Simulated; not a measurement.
# AlAs (F-43m): modes against uniaxial strain along [110], part 3 of 3

Wanted: the shifts of the zone-centre modes of AlAs (F-43m) with strain.

DFT LDA, scalar-relativistic, plane waves, PAW; PAW set soft_1.

So far, highest optical mode at the zone centre (no LO-TO term) (cm⁻¹): step 4 (zone-centre response at rest) 358; step 6 (strain 4 %) 357.

## (8) Modes of this member: uniaxial strain of -4 % along [110]

The zone-centre modes follow for uniaxial strain of -4 % along [110].

input.yaml

```yaml
crystal:
  lattice:
    - [-0.0578700516, 2.7597292958, 2.8676660887]
    - [2.7597292958, -0.0578700516, 2.8676660887]
    - [2.7018592442, 2.7018592442, 0.0]
  atoms:
    - { symbol: Al, position: [0.0031814291, 0.0031814291, -0.0031814291] }
    - { symbol: As, position: [0.7468185709, 0.7468185709, 0.7531814291] }
kpoints:
  mp_grid: { grid: [12, 12, 12] }
hamiltonian:
  xc: lda
  pseudopotentials: { kind: paw, paw: { folder: soft_1 }, xc_functional: pbe }
scf:
  occupations: { method: fixed }
output:
  eigenvalues: true
phonons:
  method: dfpt
```

Run with:

```
$ dft run input.yaml --threads 4 --pin off --max-ram 10240MiB --backend cpu --events-out ev --progress --plain --runs-dir out
```

Numbers of over 12 decimals in the logs are rounded to 6 here.

The program printed:

```text
[...]
Crystal: 2 atoms, lattice volume = 43.662 Å³
Basis set: ecut = 420 eV, 873 PW (Γ), exchange–correlation on 54×54×54 points (8 copies of the dense FFT grid, shifted against one another)
Bands: 13, of which v1, the nominal top of the filled ones, is band 9 counted from 1 (8 counted from 0)
Symmetry: 4 space group operations
k-points: 476 of 1728 (irreducible under 2 space group operations, time reversal used)
[...]
k-point 1: bands = [... 5 lower, -5.7709, 5.5722, 6.0789, 6.2224, 8.8146, 10.5026, 10.8356, 11.0220]
  k-point 2: bands = [... 5 lower, -5.5542, 4.2541, 5.9108, 5.9489, 9.0085, 10.8583, 11.0326, 11.8170]
  k-point 475: bands = [... 5 lower, -3.8656, 0.5392, 3.9507, 4.4896, 7.6099, 8.8372, 16.7597, 16.8616]
[...]
ASR residual: 7.493e-5 → 0.000e0 eV/Å²; symmetrization residual: 1.855e-6 eV/Å²
  ASR residual per site (eV/Å²): 2.49e-5 7.49e-5
  Γ frequencies (cm⁻¹): 0.00 0.00 0.00 361.27 366.02 369.86
[...]
[key lines of the parts left out:]
SCF converged after 8 iterations
Free energy (F): -5287.469624 eV
Fermi energy:    6.560866 eV
```

It took 28 s on 4 threads of Arm Neoverse V2, shared host; peak memory 0.98 GiB; 1.7 min of CPU time.

Numbers from this step:

| Item | Value |
| --- | --- |
| sum-rule residual before enforcement | 7.49e-5 eV/Å² |
| highest optical mode at the zone centre (no LO-TO term) | 369.9 cm⁻¹ |
| lowest optical zone-centre mode | 361.3 cm⁻¹ |

Without the LO-TO term. Patterns of degenerate modes are one choice out of their space. The modes at Γ (shares of kinetic energy by element, %):

| mode | frequency (cm⁻¹) | symmetry | Al % | As % |
| --- | --- | --- | --- | --- |
| 1 | 0.0 | acoustic | 26 | 74 |
| 2 | 0.0 | acoustic | 26 | 74 |
| 3 | 0.0 | acoustic | 26 | 74 |
| 4 | 361.3 | B2 | 74 | 26 |
| 5 | 366.0 | B1 | 74 | 26 |
| 6 | 369.9 | A1 | 74 | 26 |

Without the LO-TO term the lowest optical mode is real, 361 cm⁻¹, and the highest lies at 369.9 cm⁻¹.

For the highest optical mode at the zone centre (no LO-TO term), step 4 gave 358 cm⁻¹; this run, with strain -4 %, gives 370 cm⁻¹ (+3 %).

## (9) All members side by side

The members are set side by side, also those not shown above.

Stress is positive in compression; energies are extrapolated to zero smearing, and E0 is that at rest; the edges not held and the atoms are relaxed in each cell. State of the crystal along the series:

| strain (%) | stress along the axis (GPa) | free strain along [-110] (%) | free strain along [001] (%) | E - E0 (meV/atom) | gap on mesh (eV) |
| --- | --- | --- | --- | --- | --- |
| -4 | 4.795 | 0.1124 | 1.891 | 13.13 | 0.9403 |
| -3 | 3.517 | 0.07886 | 1.437 | 7.255 | 1.046 |
| -2 | 2.294 | 0.04936 | 0.9706 | 3.169 | 1.145 |
| -1 | 1.124 | 0.02428 | 0.4918 | 0.78 | 1.238 |
| 0 | 0.004054 | 0 | 0 | 0 | 1.325 |
| 1 | -1.071 | -0.01722 | -0.4986 | 0.747 | 1.264 |
| 2 | -2.096 | -0.02986 | -1.014 | 2.937 | 1.193 |
| 3 | -3.075 | -0.03766 | -1.542 | 6.49 | 1.114 |
| 4 | -4.009 | -0.04072 | -2.084 | 11.33 | 1.028 |

Without the LO-TO term; optical modes are counted from below at rest and tracked from member to member by their patterns, and modes that stay within 0.3 cm⁻¹ of each other stand once; labels, where given, are those at rest; the edges not held and the atoms are relaxed in each cell. Optical modes along the series:

| strain (%) | optical mode 1 T2, moving along [110] (cm⁻¹) | optical mode 2 T2, moving along [001] (cm⁻¹) | optical mode 3 T2, moving along [-110] (cm⁻¹) |
| --- | --- | --- | --- |
| -4 | 366 | 369.9 | 361.3 |
| -3 | 364.7 | 366.9 | 360.4 |
| -2 | 363 | 364 | 359.6 |
| -1 | 360.9 | 361.1 | 358.9 |
| 0 | 358.4 | 358.4 | 358.4 |
| 1 | 355.4 | 355.6 | 357.9 |
| 2 | 352.1 | 352.9 | 357.5 |
| 3 | 348.5 | 350.2 | 357.1 |
| 4 | 344.4 | 347.6 | 356.9 |

Value and slope at zero strain of a cubic (a lower polynomial where under five rows exist) through the rows within 2 % of rest. Slopes at rest:

| mode | frequency (cm⁻¹) | shift per percent of strain (cm⁻¹) | shift per GPa of compressive stress (cm⁻¹) |
| --- | --- | --- | --- |
| optical mode 1 T2, moving along [110] | 358.3 | -2.73 | 2.49 |
| optical mode 2 T2, moving along [001] | 358.3 | -2.78 | 2.54 |
| optical mode 3 T2, moving along [-110] | 358.3 | -0.52 | 0.48 |

## (10) What came out

```
members                                                          : 9
highest optical mode at the zone centre (no LO-TO term), at rest : 358.4 cm⁻¹
Young’s modulus along [110]                                      : 110 GPa
optical mode 1 T2, moving along [110], shift per percent         : -2.73 cm⁻¹
optical mode 2 T2, moving along [001], shift per percent         : -2.78 cm⁻¹
optical mode 3 T2, moving along [-110], shift per percent        : -0.52 cm⁻¹
```

In words: The stress changes by 1.10 GPa for each percent, a Young’s modulus of 110 GPa along [110]. For each percent the free edges respond with -0.02 % along [-110] and -0.49 % along [001]. The strain lowers the symmetry: the level at 358.4 cm⁻¹ splits, into 366.0, 369.9 and 361.3 cm⁻¹ at -4 %. The fastest shift in the table of slopes is -2.8 cm⁻¹ for each percent (optical mode 2 T2, moving along [001]), or 2.5 cm⁻¹ for each GPa of compressive stress. For small strain, the measured shift of a line that Raman or infrared light can see, divided by its slope, estimates the stress, if the state of stress is of this kind. For infrared-active modes these slopes hold for the transverse lines; longitudinal ones carry the field and shift otherwise. With the field response the log warns that the k mesh is coarse for the force constants too, so the frequencies are to be taken as unconverged. These are harmonic frequencies at zero temperature: anharmonic shifts, linewidths and thermal expansion are left out. The PAW files were made for PBE; the program adapts parts of them to the functional of the run, but their partial waves stay those of PBE, an approximation that was not tested in this session. Only the zone centre was solved, so an instability at another wavevector cannot show here.

[Logs are printed without paths, hosts, clocks, repeated set-up lines and the standing remarks that a program may print on its own settings, such as how far it seeks lower states.]

[Hosts, paths, dates, database ids (printed as entryN), source tags and the programs' standing remarks are cut or masked in the printed files.]
